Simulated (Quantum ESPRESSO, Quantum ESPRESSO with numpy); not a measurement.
# Calculated records

```json
{"subject": "CdF2: band edges, effective masses and transport", "lattice_ang": [[0.0, 2.6537, 2.6537], [2.6537, 0.0, 2.6537], [2.6537, 2.6537, 0.0]], "atoms": [["Cd", 0.0, 0.0, 0.0], ["F", 0.25, 0.25, 0.25], ["F", 0.75, 0.75, 0.75]], "method": "DFT LDA, scalar-relativistic, plane waves, GBRV ultrasoft pseudopotentials", "program": "Quantum ESPRESSO 7.5 and Quantum ESPRESSO with numpy post-processing", "settings_of_one_run": "cutoff 45 Ry, 6×6×6 k-mesh, fixed occupations, SCF threshold 1.00e-11 Ry", "cost": "8 runs, 49 s in all on 4 MPI ranks of Arm Neoverse V2, shared host (the runs of this entry)", "notes": "Semilocal functionals usually give gaps that are too small, and light masses that are too light along with them. Spin–orbit coupling is left out, which can shift and split bands of the heavier elements.", "results": {"gap": "2.913 eV, indirect", "valence_band_maximum": "W", "conduction_band_minimum": "Γ", "electron_masses_m": "0.366, 0.366, 0.366", "hole_masses_m": "2.18, 2.18, 6.41", "hole_valleys": "6", "seebeck_coefficient_at_300_k_n_type_1e19_cm_minus3_x_y_z": "-179, -179, -179 µV/K", "seebeck_coefficient_at_300_k_p_type_1e19_cm_minus3_x_y_z": "604, 604, 604 µV/K"}}
```

[Launcher and loader lines and one remark on files are left out of these logs.]

[Logs are printed without paths, hosts, clocks, repeated set-up lines and the standing remarks that a program may print on its own settings, such as how far it seeks lower states.]

[Hosts, paths, dates, database ids (printed as entryN), source tags and the programs' standing remarks are cut or masked in the printed files.]
